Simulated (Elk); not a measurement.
# Li3OBr (Pm-3m): optical spectra by all-electron TDDFT kernels and BSE, part 2 of 2

Aim: the absorption spectrum of Li3OBr (Pm-3m) from independent particles, RPA, two TDDFT kernels and the Bethe-Salpeter equation.

Elk 11.2.3 (patched build); PBEsol with a scissors shift, linear response and BSE, all-electron APW+lo. Known limits of the many-body steps: not at the basis limit; coarse k mesh; bindings not settled in the k mesh.

So far. Step 8 (Adiabatic LDA kernel): ε(0) = 3.14, tallest peak 6.26 at 8.88 eV. Step 10 (BSE): ε(0) = 2.91, tallest peak 8.37 at 6.17 eV; lowest state 5.597 eV.

## Step 11: BSE, triplet (no exchange term)

Level of this step: Bethe-Salpeter equation on PBEsol with a scissors shift, all-electron APW+lo (Elk).

The input, elk.in:

```
tasks
  185
  186
  187

xctype
  22

rgkmax
  8.5

gmaxvr
  18.0

lmaxapw
  10

lmaxo
  8

nxlo
  2

lorbcnd
  .true.

autolinengy
  .true.

tshift
  .false.

ngridk
  4 4 4

vkloff
  0.05 0.15 0.25

nempty
  10

swidth
  0.00551

scissor
  0.07279

gmaxrf
  2.5

wplot
  305 100 0
  0.0 0.5621

optcomp
  1 1
  2 2
  3 3

nvbse
  4

ncbse
  4

hxbse
  .false.

sppath
  './'

avec
  7.4618538339 0.0000000000 0.0000000000
  0.0000000000 7.4618538339 0.0000000000
  0.0000000000 0.0000000000 7.4618538339

atoms
  3
  'Li.in'
  3
  0.5000000000 0.0000000000 0.0000000000
  0.0000000000 0.0000000000 0.5000000000
  0.0000000000 0.5000000000 0.0000000000
  'Br.in'
  1
  0.5000000000 0.5000000000 0.5000000000
  'O.in'
  1
  0.0000000000 0.0000000000 0.0000000000
```

Run with:

```console
OMP_NUM_THREADS=4 elk > log
```

Numbers of over 12 decimals in the logs are rounded to 6 here.

Output:

```text
┌─────────────────────────────────┐
│ Elk code version 11.2.3 started │
└─────────────────────────────────┘

Info(readinput): the functional depends on the density's gradient
 muffin-tin radial points multiplied by    2.00000
 (not where nrmtscf is given)

┌────────────────────┐
│ Current task : 185 │
└────────────────────┘

Info(writehmlbse): setting up BSE Hamiltonian matrix
Info(hmldbse): 1 of 64 k-points
Info(hmldbse): 2 of 64 k-points
[... further progress lines ...]

Info(writehmlbse): BSE Hamiltonian matrix written to HMLBSE.OUT

┌────────────────────┐
│ Current task : 186 │
└────────────────────┘
Info(writeevbse): diagonalising the BSE Hamiltonian matrix

Info(writeevbse):
 BSE eigenvectors and eigenvalues written to EVBSE.OUT
 BSE eigenvalues written to EIGVAL_BSE.OUT

┌────────────────────┐
│ Current task : 187 │
└────────────────────┘

Info(dielectric_bse):
 dielectric tensor written to EPSILON_BSE_ij.OUT
 for components
  i = 1, j = 1
  i = 2, j = 2
  i = 3, j = 3

┌──────────────────┐
│ Elk code stopped │
└──────────────────┘
```

The job ended after 2.2 min (4 threads of Arm Neoverse V1, shared host; peak memory 0.3 GiB).

The lowest triplet lies at 5.576 eV; without spin-orbit coupling triplets are dark, so no spectrum is read.

## Step 12: BSE, no direct term

Changes to elk.in since step 11:

```diff
@@ -65,3 +65,3 @@
 
-hxbse
+hdbse
   .false.
```

Run with:

```console
OMP_NUM_THREADS=4 elk > log
```

Output:

```text
┌─────────────────────────────────┐
│ Elk code version 11.2.3 started │
└─────────────────────────────────┘

Info(readinput): the functional depends on the density's gradient
 muffin-tin radial points multiplied by    2.00000
 (not where nrmtscf is given)

┌────────────────────┐
│ Current task : 185 │
└────────────────────┘

Info(writehmlbse): setting up BSE Hamiltonian matrix
Info(hmlxbse): 1 of 64 k-points
Info(hmlxbse): 2 of 64 k-points
[... further progress lines ...]

Info(writehmlbse): BSE Hamiltonian matrix written to HMLBSE.OUT

┌────────────────────┐
│ Current task : 186 │
└────────────────────┘
Info(writeevbse): diagonalising the BSE Hamiltonian matrix

Info(writeevbse):
 BSE eigenvectors and eigenvalues written to EVBSE.OUT
 BSE eigenvalues written to EIGVAL_BSE.OUT

┌────────────────────┐
│ Current task : 187 │
└────────────────────┘

Info(dielectric_bse):
 dielectric tensor written to EPSILON_BSE_ij.OUT
 for components
  i = 1, j = 1
  i = 2, j = 2
  i = 3, j = 3

┌──────────────────┐
│ Elk code stopped │
└──────────────────┘
```

Elapsed: 49 s, on 4 threads; peak memory 0.32 GiB.

ε(0) = 2.48, tallest peak 6.12 at 9.03 eV; lowest state 6.396 eV.

## Step 13: BSE, fewer transitions

Changes to elk.in since step 12:

```diff
@@ -60,9 +60,6 @@
 nvbse
-  4
+  3
 
 ncbse
-  4
-
-hdbse
-  .false.
+  3
```

Run with:

```console
OMP_NUM_THREADS=4 elk > log
```

Output:

```text
┌─────────────────────────────────┐
│ Elk code version 11.2.3 started │
└─────────────────────────────────┘

Info(readinput): the functional depends on the density's gradient
 muffin-tin radial points multiplied by    2.00000
 (not where nrmtscf is given)

┌────────────────────┐
│ Current task : 185 │
└────────────────────┘

Info(writehmlbse): setting up BSE Hamiltonian matrix
Info(hmlxbse): 1 of 64 k-points
Info(hmlxbse): 2 of 64 k-points
[... further progress lines ...]

Info(writehmlbse): BSE Hamiltonian matrix written to HMLBSE.OUT

┌────────────────────┐
│ Current task : 186 │
└────────────────────┘
Info(writeevbse): diagonalising the BSE Hamiltonian matrix

Info(writeevbse):
 BSE eigenvectors and eigenvalues written to EVBSE.OUT
 BSE eigenvalues written to EIGVAL_BSE.OUT

┌────────────────────┐
│ Current task : 187 │
└────────────────────┘

Info(dielectric_bse):
 dielectric tensor written to EPSILON_BSE_ij.OUT
 for components
  i = 1, j = 1
  i = 2, j = 2
  i = 3, j = 3

┌──────────────────┐
│ Elk code stopped │
└──────────────────┘
```

Run time: 2.3 min. Hardware: 4 threads; peak memory 0.3 GiB; 11 min of CPU time.

ε(0) = 2.14, tallest peak 6.32 at 6.17 eV; lowest state 5.601 eV.

## Step 14: BSE, beyond Tamm-Dancoff

Changes to elk.in since step 13:

```diff
@@ -60,6 +60,9 @@
 nvbse
-  3
+  4
 
 ncbse
-  3
+  4
+
+bsefull
+  .true.
```

Run with:

```console
OMP_NUM_THREADS=4 elk > log
```

Output:

```text
┌─────────────────────────────────┐
│ Elk code version 11.2.3 started │
└─────────────────────────────────┘

Info(readinput): the functional depends on the density's gradient
 muffin-tin radial points multiplied by    2.00000
 (not where nrmtscf is given)

┌────────────────────┐
│ Current task : 185 │
└────────────────────┘

Info(writehmlbse): setting up BSE Hamiltonian matrix
Info(hmlxbse): 1 of 64 k-points
Info(hmlxbse): 2 of 64 k-points
[... further progress lines ...]

Info(writehmlbse): BSE Hamiltonian matrix written to HMLBSE.OUT

┌────────────────────┐
│ Current task : 186 │
└────────────────────┘
Info(writeevbse): diagonalising the BSE Hamiltonian matrix

Info(writeevbse):
 BSE eigenvectors and eigenvalues written to EVBSE.OUT
 BSE eigenvalues written to EIGVAL_BSE.OUT

┌────────────────────┐
│ Current task : 187 │
└────────────────────┘

Info(dielectric_bse):
 dielectric tensor written to EPSILON_BSE_ij.OUT
 for components
  i = 1, j = 1
  i = 2, j = 2
  i = 3, j = 3

┌──────────────────┐
│ Elk code stopped │
└──────────────────┘
```

Elapsed: 5.3 min, on 4 threads; peak memory 0.37 GiB; 21 min of CPU time.

ε(0) = 2.91, tallest peak 8.37 at 6.17 eV; lowest state 5.596 eV.

## Step 15: BSE, no conduction bands

Changes to elk.in since step 14:

```diff
@@ -63,6 +63,3 @@
 ncbse
-  4
-
-bsefull
-  .true.
+  0
```

Run with:

```console
OMP_NUM_THREADS=4 elk > log
```

Output:

```text
┌─────────────────────────────────┐
│ Elk code version 11.2.3 started │
└─────────────────────────────────┘

Info(readinput): the functional depends on the density's gradient
 muffin-tin radial points multiplied by    2.00000
 (not where nrmtscf is given)

┌────────────────────┐
│ Current task : 185 │
└────────────────────┘

Error(genidxbse): invalid number of valence or conduction transition states : 4 0
```

Elapsed: 0.69 s, on 4 threads; peak memory 0.14 GiB.

The run stopped with an error after 0.69 s.

The program's words: Error(genidxbse): invalid number of valence or conduction transition states : 4 0

The fault put into this input: no conduction bands.

## Step 16: The spectra together

All on the shifted 4×4×4 mesh, broadened by 0.15 eV. Times are wall times on 4 threads of Arm Neoverse V1, shared host, good to a factor of about two. BSE times leave out the screening step.

```tsv
level	ε(0)	tallest peak (eV)	height	lowest state (eV)	binding (eV)	time
independent particles	3.37	8.88	7.10	-	-	5.3 s
RPA with local fields	3.05	8.88	5.97	-	-	33 s
bootstrap kernel	3.60	7.97	9.01	-	-	33 s
adiabatic LDA kernel	3.14	8.88	6.26	-	-	36 s
BSE	2.91	6.17	8.37	5.597	0.795	3 min
BSE, triplet (no exchange term)	-	-	-	5.576	0.816	2.2 min
BSE, no direct term	2.48	9.03	6.12	6.396	-0.005	49 s
BSE, fewer transitions	2.14	6.17	6.32	5.601	0.791	2.3 min
BSE, beyond Tamm-Dancoff	2.91	6.17	8.37	5.596	0.795	5.3 min
```

## Step 17: Results

| Quantity | Value |
| --- | --- |
| PBEsol gap | 4.31 eV |
| TB09 gap | 6.30 eV (loop not fully converged; the shift rests on it) |
| lowest exciton, BSE | 5.60 eV (not settled in the k mesh) |
| kernel nearest to BSE | bootstrap kernel |

What this shows: Judged by the weight under ε₂ up to 1 eV above the direct gap, bootstrap kernel comes nearest to BSE (45 % of it); the others hold 15 % (independent particles), 15 % (adiabatic LDA kernel) and 14 % (RPA with local fields). BSE puts the lowest exciton at 5.60 eV, 0.79 eV under the least direct gap on this mesh; one mesh cell's Coulomb term is 0.85 eV, so the binding is not shown settled. Local fields lower ε(0) from 3.37 to 3.05. BSE gives 2.91 from its narrow window of bands, against 2.48 without the direct term. No kernel puts its tallest peak under the direct gap; smaller peaks under it are not judged by this test. The variant «triplet (no exchange term)» moves the lowest state by −0.021 eV. The variant «no direct term» moves the lowest state by +0.799 eV. The variant «fewer transitions» moves the lowest state by +0.004 eV. The variant «beyond Tamm-Dancoff» moves the lowest state by under 1 meV. The mesh is coarse, so peak shapes are jagged and only trends between levels carry over. The shifted mesh breaks the symmetry, so axes that should agree can differ.

[Paths, hosts, dates, memory and timing lines, banners, echoed tables and standing remarks are left out of the program output.]

[Logs are printed without paths, hosts, clocks, repeated set-up lines and the standing remarks that a program may print on its own settings, such as how far it seeks lower states.]

[Runs of the session that timed out or met a known fault of the program may be left out.]

[Hosts, paths, dates, database ids (printed as entryN), source tags and the programs' standing remarks are cut or masked in the printed files.]
